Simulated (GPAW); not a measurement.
# TaV: what the settings do to the optical spectrum

Aim: to see which settings the spectrum of TaV depends on, and what each costs.

Calculated with GPAW 26.7.0; DFT, LDA, plane-wave PAW (GPAW data sets), scalar-relativistic, RPA, optical limit.

## (1) The structure

Symmetry: Cmmm, No. 65, orthorhombic system. Conventional cell: a = 3.213 Å, b = 4.616 Å, c = 4.341 Å, α = 90.00°, β = 90.00°, γ = 90.00°. Ta has 4 V at 2.70 Å and 4 Ta at 2.81 Å nearest. V has 4 Ta at 2.70 Å and 4 V at 2.81 Å nearest. Farther neighbours are not listed.

## (2) Ground state

First the ground state: is it a metal or has it a gap?

This step: DFT, LDA, plane-wave PAW (GPAW data sets), scalar-relativistic, ground state (GPAW 26.7.0).

gs.py

```python
from ase import Atoms
from ase.dft.bandgap import bandgap
from gpaw import GPAW, PW, FermiDirac

atoms = Atoms(['Ta', 'V'],
              cell=[[1.60670000, -2.30777500, 0.00000000],
                    [1.60670000, 2.30777500, 0.00000000],
                    [0.00000000, 0.00000000, 4.34136100]],
              scaled_positions=[[0.00000000, 0.00000000, 0.00000000],
                                [0.50000000, 0.50000000, 0.50000000]],
              pbc=[True, True, True])
atoms.set_initial_magnetic_moments([0.0, 2.0])
atoms.calc = GPAW(mode=PW(450), xc='LDA', kpts={'size': (8, 8, 5), 'gamma': True},
                  occupations=FermiDirac(0.05), maxiter=150, txt='gs.txt')
print('energy (eV)', atoms.get_potential_energy())
print('Fermi level (eV)', atoms.calc.get_fermi_level())
print('valence electrons', atoms.calc.get_number_of_electrons())
print('gap (eV)', bandgap(atoms.calc, output=None)[0])
print('direct gap (eV)', bandgap(atoms.calc, direct=True, output=None)[0])
print('moments', atoms.get_magnetic_moments().round(3).tolist())
atoms.calc.write('gs.gpw')
```

The run is started by

```bash
$ OMP_NUM_THREADS=1 python gs.py
```

Numbers of over 12 decimals in the logs are rounded to 6 here.

The log of the run:

```text
__  _  _
 | _ |_)|_||  |
 |__||  | ||/\| - 26.7.0

Versions:
  Python: 3.12.14
  ASE:    3.29.0
  Numpy:  2.5.5
  Scipy:  1.18.1
  Libxc:  7.0.0

Input parameters:
  mode=PW(ecut=450.000000),
  kpts=MonkhorstPack(size=(8, 8, 5), gamma=True),
  maxiter=150,
  occupations=Occupations(name='fermi-dirac', width=0.05, fixmagmom=False),
  xc=XC(name='LDA')

Diagonalizing LCAO Hamiltonian
Converting LCAO to pw mode

[...]
|         18 |        14.916 |     0.000 |        14.916 |     0.000 |
|        ... |               |           |               |           |
|         20 |        21.809 |     0.000 |        21.809 |     0.000 |

No gap
No difference between direct/indirect transitions

--- standard output ---
energy (eV) -20.229328
Fermi level (eV) 10.168007
valence electrons 26.0
gap (eV) 0.0
direct gap (eV) 0.0
moments [0.0, 0.0]
[key lines of the parts left out:]
Converged in 17 steps
Free energy:     -20.244162
dipole moment: (-11.575906, 0.000000, -15.639256)  # |e|*Ang
```

Wall time 43 s (1 thread of Arm Neoverse V2, shared host); peak memory 0.17 GiB.

Numbers from this step:

* energy: -20.23 eV
* Fermi energy: 10.17 eV
* electrons: 26

There are states at the Fermi level within the smearing, so the occupations stay smeared and the carriers get a Drude term.

## (3) Bands for the response

At the fixed density, many empty bands are solved on the mesh of the response, since the spectrum sums over them.

This step: DFT, LDA, plane-wave PAW (GPAW data sets), scalar-relativistic, bands at fixed density (GPAW 26.7.0).

nscf.py

```python
from ase.dft.bandgap import bandgap
from gpaw import GPAW, FermiDirac

calc = GPAW('gs.gpw').fixed_density(kpts={'size': (16, 16, 10), 'gamma': True}, nbands=37, convergence={'bands': 31},
                                    occupations=FermiDirac(0.05), txt='nscf.txt')
print('gap (eV)', bandgap(calc, output=None)[0])
print('direct gap (eV)', bandgap(calc, direct=True, output=None)[0])
print('top band over the Fermi level (eV)', min(calc.get_eigenvalues(kpt=k)[30] for k in range(len(calc.get_ibz_k_points()))) - calc.get_fermi_level())
calc.write('full.gpw', mode='all')
```

The run is started by

```bash
$ OMP_NUM_THREADS=1 python nscf.py
```

The log of the run:

```text
Diagonalizing LCAO Hamiltonian
Converting LCAO to pw mode
convergence criteria:
- Maximum integral of absolute [eigenst]ate change: 4e-08 eV^2 / valence electron
maximum number of iterations: 150

SCF iterations
|iter     |      energy | eigst |  dens |  magmom |
|iter:   1||             | +2.63 |       |  +0.0002|
|iter:   2||             | +0.80 |       |  +0.0002|
|iter:   3||             | -0.50 |       |  +0.0002|
[...]
|iter:   8||             | -6.13 |       |  +0.0002|
|iter:   9||             | -7.15 |       |  +0.0002|
|iter:  10||             | -8.27c|       |  +0.0002|
SCF steps: 10
  __  _  _
 | _ |_)|_||  |
 |__||  | ||/\| - 26.7.0

Versions:
  Python: 3.12.14
  ASE:    3.29.0
  Numpy:  2.5.5
  Scipy:  1.18.1
  Libxc:  7.0.0

Input parameters:
  mode=PW(ecut=450.000000),
  convergence={'bands': 31},
  gpts=array([14, 14, 24]),
  kpts=MonkhorstPack(size=(16, 16, 10), gamma=True),
  maxiter=150,
  nbands=37,
  occupations=Occupations(name='fermi-dirac', width=0.05, fixmagmom=False),
  parallel={},
  xc=XC(name='LDA')

--- standard output ---
gap (eV) 0.0
direct gap (eV) 0.0
top band over the Fermi level (eV) 23.795666
```

Run time: 4.4 min. Hardware: 1 thread; peak memory 0.6 GiB.

## (4) Dielectric function, RPA

Local fields let the induced charge screen the field inside the cell, which as a rule lowers ε, most along directions where the density is uneven.

This step: DFT, LDA, plane-wave PAW (GPAW data sets), scalar-relativistic, RPA, optical limit (GPAW 26.7.0).

df.py

```python
from gpaw.response.df import DielectricFunction

df = DielectricFunction('full.gpw', frequencies={'type': 'nonlinear', 'domega0': 0.03, 'omega2': 8},
                        ecut=50,
                        eta=0.2,
                        nbands=31,
                        rate=0.2,
                        txt='df.txt')
for direction in ['x', 'y', 'z']:
    df.get_dielectric_function(xc='RPA', direction=direction, filename=f'df_{direction}.csv')
```

The run is started by

```bash
$ OMP_NUM_THREADS=1 python df.py
```

The log of the run:

```text
Using integrator: PointIntegrator
NonLinearFrequencyDescriptor(from 0.000 to 97.120 eV, 538 points)
Nonperiodic BCs:  [False False False]
Using integrator: PointIntegrator
NonLinearFrequencyDescriptor(from 0.000 to 97.120 eV, 538 points)
Nonperiodic BCs:  [False False False]
Using integrator: PointIntegrator

Calculating chi0 body with:
    Ground state adapter containing:
    Number of spins: 2
    Number of kpoints: 2560
    Number of irreducible kpoints: 438
    Number of completely occupied states: 10
    Number of partially occupied states: 15

[...]
Integral kind: spectral function wings

Calculating drude chi0 with:
    Number of frequency points:538
    Plasma frequency decay rate: 0.2 eV

    Ground state adapter containing:
    Number of spins: 2
    Number of kpoints: 2560
    Number of irreducible kpoints: 438
    Number of completely occupied states: 10
    Number of partially occupied states: 15

Symmetries of q_c:
    Direct symmetries (Uq -> q): 8
    Indirect symmetries (TUq -> q): 0
In total 8 allowed symmetries.

438 groups of equivalent kpoints. 82.890625% reduction.

Integral kind: intraband
Plasma frequency:
[[6.98-0.j 0.  +0.j 0.  +0.j]
 [0.  +0.j 6.97-0.j 0.  +0.j]
 [0.  +0.j 0.  +0.j 6.48-0.j]]
```

Run time: 59 s. Hardware: 1 thread; peak memory 0.31 GiB.

Numbers from this step:

```
centre of weight of the strongest loss peak in the window : 20.92 eV
```

The Im ε has structure finer than the step of the table below, so its rows give means over 1 eV, whole bins alone (the curve runs from 0.619 to 23.7 eV). Peaks (eV: height): E ∥ y 4.4: 17.2; E ∥ z 3.5: 19.8.

Sum at mesh points, not converged in k. Im ε against photon energy; means over each step:

```csv
photon energy (eV),E ∥ x,E ∥ y,E ∥ z
2,18.6,16.1,18.5
3,16.5,12.7,17.3
4,16.0,14.3,17.5
5,9.69,12.7,10.7
6,6.07,5.85,5.23
7,3.60,3.72,3.41
8,3.12,3.32,3.12
9,3.06,2.22,2.22
10,2.73,2.76,2.47
11,2.35,2.80,2.07
12,1.76,1.94,1.86
13,1.51,1.57,1.50
14,1.36,1.37,1.31
15,1.38,1.33,1.37
16,1.08,1.15,1.11
17,0.768,0.927,0.751
18,0.586,0.595,0.547
19,0.435,0.369,0.418
20,0.360,0.335,0.380
21,0.300,0.303,0.341
22,0.237,0.242,0.277
23,0.176,0.183,0.238
```

## (5) Broadening, 0.5 eV

The broadening is typed; it stands in for lifetimes and for the finite mesh, and it sets peak heights.

df.py

```python
from gpaw.response.df import DielectricFunction

df = DielectricFunction('full.gpw', frequencies={'type': 'nonlinear', 'domega0': 0.03, 'omega2': 8},
                        ecut=50,
                        eta=0.5,
                        nbands=31,
                        rate=0.2,
                        txt='df.txt')
for direction in ['x']:
    df.get_dielectric_function(xc='RPA', direction=direction, filename=f'df_{direction}.csv')
```

The run is started by

```bash
$ OMP_NUM_THREADS=1 python df.py
```

The log of the run:

```text
Using integrator: PointIntegrator
NonLinearFrequencyDescriptor(from 0.000 to 97.120 eV, 538 points)
Nonperiodic BCs:  [False False False]
Using integrator: PointIntegrator
NonLinearFrequencyDescriptor(from 0.000 to 97.120 eV, 538 points)
Nonperiodic BCs:  [False False False]
Using integrator: PointIntegrator

Calculating chi0 body with:
    Ground state adapter containing:
    Number of spins: 2
    Number of kpoints: 2560
    Number of irreducible kpoints: 438
    Number of completely occupied states: 10
    Number of partially occupied states: 15

[...]
Integral kind: spectral function wings

Calculating drude chi0 with:
    Number of frequency points:538
    Plasma frequency decay rate: 0.2 eV

    Ground state adapter containing:
    Number of spins: 2
    Number of kpoints: 2560
    Number of irreducible kpoints: 438
    Number of completely occupied states: 10
    Number of partially occupied states: 15

Symmetries of q_c:
    Direct symmetries (Uq -> q): 8
    Indirect symmetries (TUq -> q): 0
In total 8 allowed symmetries.

438 groups of equivalent kpoints. 82.890625% reduction.

Integral kind: intraband
Plasma frequency:
[[6.98-0.j 0.  +0.j 0.  +0.j]
 [0.  +0.j 6.97-0.j 0.  +0.j]
 [0.  +0.j 0.  +0.j 6.48-0.j]]
```

Run time: 59 s. Hardware: 1 thread; peak memory 0.31 GiB.

Numbers from this step:

| Quantity | Value |
| --- | --- |
| centre of weight of the strongest loss peak in the window | 20.87 eV |

The runs together. Table of Im ε by photon energy; read off at these points:

```csv
photon energy (eV),base run,"broadening, 0.5 eV"
1.0,35.5,35.0
1.5,19.9,20.0
2.0,19.1,17.1
2.5,17.7,16.0
3.0,16.7,15.2
3.5,15.1,14.4
4.0,17.3,14.3
4.5,13.5,12.2
5.0,9.15,9.39
5.5,7.88,7.67
6.0,6.03,6.15
6.5,4.46,4.87
7.0,3.56,3.95
7.5,3.04,3.42
8.0,3.00,3.28
8.5,3.48,3.33
9.0,3.01,3.07
9.5,2.57,2.79
10.0,2.80,2.72
10.5,2.69,2.59
11.0,2.33,2.33
11.5,1.98,2.04
12.0,1.71,1.82
12.5,1.64,1.69
13.0,1.52,1.56
13.5,1.39,1.45
14.0,1.30,1.39
14.5,1.46,1.40
15.0,1.41,1.35
15.5,1.26,1.23
16.0,1.13,1.09
16.5,0.855,0.919
17.0,0.759,0.807
17.5,0.676,0.715
18.0,0.591,0.625
18.5,0.504,0.546
19.0,0.438,0.478
19.5,0.378,0.425
20.0,0.354,0.392
20.5,0.348,0.366
21.0,0.302,0.327
21.5,0.259,0.291
22.0,0.238,0.262
22.5,0.206,0.232
23.0,0.178,0.203
23.5,0.144,0.176
```

The centre of weight of the strongest loss peak stays at 20.9 eV, at about the same cost with the bands' step included (this step alone took 59 s, against 59 s). The two runs hold different numbers of directions, so their times don't compare closely.

## (6) Another setting tried

In this try the input is made faulty on purpose, to show what that does.

Changes to df.py since step 5:

```diff
@@ -4,4 +4,4 @@
                         ecut=50,
-                        eta=0.5,
-                        nbands=31,
+                        eta=0.2,
+                        nbands=91,
                         rate=0.2,
```

The run is started by

```bash
$ OMP_NUM_THREADS=1 python df.py
```

The log of the run:

```text

--- standard output ---
[traceback left out]
AssertionError: (91, 37)
```

Wall time 1.2 s (1 thread); peak memory 0.18 GiB.

The run ended with an error.

The fault put into the input: more bands than the ground-state file holds.

The cure is to go back to the base run's input.

## (7) Fewer bands

The geometry of step 4 again, with the band count changed.

How many empty bands does the window need?

Changes to df.py since step 6:

```diff
@@ -5,3 +5,3 @@
                         eta=0.2,
-                        nbands=91,
+                        nbands=19,
                         rate=0.2,
```

The run is started by

```bash
$ OMP_NUM_THREADS=1 python df.py
```

The log of the run:

```text
Using integrator: PointIntegrator
NonLinearFrequencyDescriptor(from 0.000 to 75.033 eV, 513 points)
Nonperiodic BCs:  [False False False]
Using integrator: PointIntegrator
NonLinearFrequencyDescriptor(from 0.000 to 75.033 eV, 513 points)
Nonperiodic BCs:  [False False False]
Using integrator: PointIntegrator

Calculating chi0 body with:
    Ground state adapter containing:
    Number of spins: 2
    Number of kpoints: 2560
    Number of irreducible kpoints: 438
    Number of completely occupied states: 10
    Number of partially occupied states: 15

[...]
Integral kind: spectral function wings

Calculating drude chi0 with:
    Number of frequency points:513
    Plasma frequency decay rate: 0.2 eV

    Ground state adapter containing:
    Number of spins: 2
    Number of kpoints: 2560
    Number of irreducible kpoints: 438
    Number of completely occupied states: 10
    Number of partially occupied states: 15

Symmetries of q_c:
    Direct symmetries (Uq -> q): 8
    Indirect symmetries (TUq -> q): 0
In total 8 allowed symmetries.

438 groups of equivalent kpoints. 82.890625% reduction.

Integral kind: intraband
Plasma frequency:
[[6.98-0.j 0.  +0.j 0.  +0.j]
 [0.  +0.j 6.97-0.j 0.  +0.j]
 [0.  +0.j 0.  +0.j 6.48-0.j]]
```

Run time: 37 s. Hardware: 1 thread; peak memory 0.31 GiB.

The runs together. The Im ε by photon energy; read off at these points:

```csv
photon energy (eV),base run,fewer bands
1,35.5,35.4
2,19.1,19.0
3,16.7,16.7
4,17.3,17.3
5,9.15,8.83
6,6.03,5.69
7,3.56,3.18
8,3.00,2.26
9,3.01,1.98
10,2.80,0.504
11,2.33,0.165
12,1.71,0.0947
13,1.52,-
14,1.30,-
15,1.41,-
16,1.13,-
17,0.759,-
18,0.591,-
19,0.438,-
20,0.354,-
21,0.302,-
22,0.238,-
23,0.178,-
```

The Im ε (base run) has a distinct peak at 4.02 eV. 

## (8) Results

```json
{
  "centre of weight of the strongest loss peak in the window, first axis": "20.9 eV"
}
```

The centre of weight of the loss peak changes by under 1 % in “broadening, 0.5 eV”. The carriers' damping of 0.2 eV is typed, not computed; it shapes the response at the lowest energies. Spin-orbit coupling is left out although heavy atoms are present. The magnetic state comes from one start and need not be the lowest. The curves end at 24 eV, about where the summed bands run out. In this version of GPAW the matrix elements of the optical limit are incomplete, which can lower ε − 1 by up to a tenth where first-row anions or d states rule, and shift it by more in d metals. GPAW's carrier term has the form −ωp²/(ω + i·rate)², which damps like twice the rate and fails at low energy, so the curves leave the lowest energies out. In the base run the sum runs over mesh points 0.15 Å⁻¹ apart with no interpolation, so peaks are partly noise of the mesh, and the Drude plasma energy, a sum over the Fermi surface, isn't converged. Besides steps told in other documents, this task had 1 step that the program refused or didn't finish; those not told in a step above aren't shown.

[Machine, clock and banner lines and Python warnings are left out of the logs.]

[Logs are printed without paths, hosts, clocks, repeated set-up lines and the standing remarks that a program may print on its own settings, such as how far it seeks lower states.]

[Hosts, paths, dates, database ids (printed as entryN), source tags and the programs' standing remarks are cut or masked in the printed files.]
